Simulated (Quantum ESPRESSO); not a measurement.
# Magnetic starts on AlNi3

Several magnetic starts are tried on AlNi3.

Main program and level: Quantum ESPRESSO 7.5; PBE; plane waves, collinear spin, no spin–orbit coupling.

This is a report of a sequence of runs, with most program output left out.

### Step 1. Starting point

It takes space group Pm-3m (No. 221, cubic). Conventional cell: a = 3.523 Å, b = 3.523 Å, c = 3.523 Å, α = 90.00°, β = 90.00°, γ = 90.00°. Nearest to Al lie 12 Ni at 2.49 Å. Nearest to Ni lie 4 Al at 2.49 Å and 8 Ni at 2.49 Å. Farther neighbours are not listed.

The cell comes from a database of computed structures, and need not be the one that the compound takes in experiment.

### Step 2. A first run with parallel moments

One run in the crystal's own cell, under PBE, Quantum ESPRESSO with GBRV potentials, shows which elements keep a moment. Transition or f elements with 0.3 μB or more enter the spin model; moments induced on other atoms do not.

File pw.in:

```
&control
  calculation = 'scf'
  prefix = 'pw'
  outdir = './tmp/'
  pseudo_dir = './pseudo/'
  verbosity = 'low'
/
&system
  ibrav = 0
  nat = 4
  ntyp = 2
  ecutwfc = 45
  ecutrho = 360
  nbnd = 45
  occupations = 'smearing'
  smearing = 'fd'
  degauss = 0.00734986
  nspin = 2
  starting_magnetization(2) = 0.0556
/
&electrons
  conv_thr = 1.0e-08
  electron_maxstep = 120
  mixing_beta = 0.3
  mixing_mode = 'plain'
/
ATOMIC_SPECIES
  Al 26.9815 Al.upf
  Ni 58.6934 Ni.upf
CELL_PARAMETERS angstrom
  3.52305473 0.00000000 0.00000000
  0.00000000 3.52305473 0.00000000
  0.00000000 0.00000000 3.52305473
ATOMIC_POSITIONS crystal
  Al 0.00000000 0.00000000 0.00000000
  Ni 0.00000000 0.50000000 0.50000000
  Ni 0.50000000 0.00000000 0.50000000
  Ni 0.50000000 0.50000000 0.00000000
K_POINTS automatic
  9 9 9 0 0 0
```

On the command line:

```
$ OMP_NUM_THREADS=1 mpirun -n 4 pw.x -nk 4 -in pw.in > pw.out
```

Elapsed: 24 s, on 4 MPI ranks of Intel Xeon 6975P-C (Granite Rapids), shared host; peak memory 0.48 GiB.

No atom keeps a moment above 0.05 μB.

The run ends non-magnetic; no element reaches 0.3 μB.

### Step 3. Parallel++ start

The parallel start is run again with a narrower occupation width, which is kinder to small moments.

pw.in, as its differences from that of step 2:

```diff
@@ -16,3 +16,3 @@
   smearing = 'fd'
-  degauss = 0.00734986
+  degauss = 0.00587989
   nspin = 2
```

Run time: 18 s. Hardware: 4 MPI ranks; peak memory 0.48 GiB.

Spin moment in the sphere by atom:

```
atom  spin moment in the sphere (μB)
 Al1                          -0.011
 Ni2                           0.183
 Ni3                           0.183
 Ni4                           0.183
```

The run ends ferromagnetic.

### Step 4. Compensated q=(0,0,1/2) +−+−+− start

Some crystals lose a parallel moment but keep an opposed one, so this pattern is tried.

File pw.in:

```
&control
  calculation = 'scf'
  prefix = 'pw'
  outdir = './tmp/'
  pseudo_dir = './pseudo/'
  verbosity = 'low'
/
&system
  ibrav = 0
  nat = 8
  ntyp = 3
  ecutwfc = 45
  ecutrho = 360
  nbnd = 82
  occupations = 'smearing'
  smearing = 'fd'
  degauss = 0.00587989
  nspin = 2
  starting_magnetization(2) = 0.0556
  starting_magnetization(3) = -0.0556
/
&electrons
  conv_thr = 2.0e-08
  electron_maxstep = 120
  mixing_beta = 0.3
  mixing_mode = 'plain'
/
ATOMIC_SPECIES
  Al 26.9815 Al.upf
  Ni1 58.6934 Ni.upf
  Ni2 58.6934 Ni.upf
CELL_PARAMETERS angstrom
  3.52305473 0.00000000 0.00000000
  0.00000000 3.52305473 0.00000000
  0.00000000 0.00000000 7.04610945
ATOMIC_POSITIONS crystal
  Al 0.00000000 0.00000000 0.00000000
  Al 0.00000000 0.00000000 0.50000000
  Ni1 0.00000000 0.50000000 0.25000000
  Ni2 0.00000000 0.50000000 0.75000000
  Ni1 0.50000000 0.00000000 0.25000000
  Ni2 0.50000000 0.00000000 0.75000000
  Ni1 0.50000000 0.50000000 0.00000000
  Ni2 0.50000000 0.50000000 0.50000000
K_POINTS automatic
  9 9 5 0 0 0
```

The job ended after 2.4 min (4 MPI ranks; peak memory 0.87 GiB).

No atom keeps a moment above 0.05 μB.

The run ends non-magnetic.

### Step 5. Compensated q=(1/2,1/2,1/2) +−+−+− start

This run holds the same structure in another cell (a 3.523 → 7.046 Å, b 3.523 → 4.982 Å, c 7.046 → 4.982 Å, α 90.0 → 60.0°, β 90.0 → 45.0°, γ 90.0 → 45.0°).

File pw.in:

```
&control
  calculation = 'scf'
  prefix = 'pw'
  outdir = './tmp/'
  pseudo_dir = './pseudo/'
  verbosity = 'low'
/
&system
  ibrav = 0
  nat = 8
  ntyp = 3
  ecutwfc = 45
  ecutrho = 360
  nbnd = 82
  occupations = 'smearing'
  smearing = 'fd'
  degauss = 0.00587989
  nspin = 2
  starting_magnetization(2) = 0.0556
  starting_magnetization(3) = -0.0556
/
&electrons
  conv_thr = 2.0e-08
  electron_maxstep = 120
  mixing_beta = 0.3
  mixing_mode = 'plain'
/
ATOMIC_SPECIES
  Al 26.9815 Al.upf
  Ni1 58.6934 Ni.upf
  Ni2 58.6934 Ni.upf
CELL_PARAMETERS angstrom
  7.04610945 0.00000000 0.00000000
  3.52305473 3.52305473 0.00000000
  3.52305473 0.00000000 3.52305473
ATOMIC_POSITIONS crystal
  Al 0.00000000 0.00000000 0.00000000
  Al 0.50000000 0.00000000 0.00000000
  Ni1 0.50000000 0.50000000 0.50000000
  Ni2 0.00000000 0.50000000 0.50000000
  Ni1 0.00000000 0.00000000 0.50000000
  Ni2 0.50000000 0.00000000 0.50000000
  Ni1 0.00000000 0.50000000 0.00000000
  Ni2 0.50000000 0.50000000 0.00000000
K_POINTS automatic
  9 9 9 0 0 0
```

The job ended after 5.4 min (4 MPI ranks; peak memory 1.4 GiB).

No atom keeps a moment above 0.05 μB.

The run ends non-magnetic.

### Step 6. Summary of results

```json
{"start “parallel +++”": "ferromagnetic, largest moment 0.183 μB, 0.0 meV an atom", "start “compensated q=(0,0,1/2) +−+−+−”": "non-magnetic, largest moment 0.001 μB, 1.9 meV an atom", "start “compensated q=(1/2,1/2,1/2) +−+−+−”": "non-magnetic, largest moment 0.001 μB, 2.2 meV an atom"}
```

**Reading.** AlNi3 kept no moment of 0.3 μB in the first parallel run. Of the further starts the lowest ends ferromagnetic, with moments up to 0.18 μB. Moments of this size hang on the mesh and the occupation width. Energies are taken at zero occupation width, and those of different cells carry their own mesh errors.

[Logs and program files are shortened in this print: banners, set-up blocks, solver, clock and traceback lines can be left out without a mark of their own.]

[Logs are printed without paths, hosts, clocks, repeated set-up lines and the standing remarks that a program may print on its own settings, such as how far it seeks lower states.]

[Hosts, paths, dates, database ids (printed as entryN), source tags and the programs' standing remarks are cut or masked in the printed files.]

[Where a cell is said to come from a database of computed structures, the database is the Materials Project.]
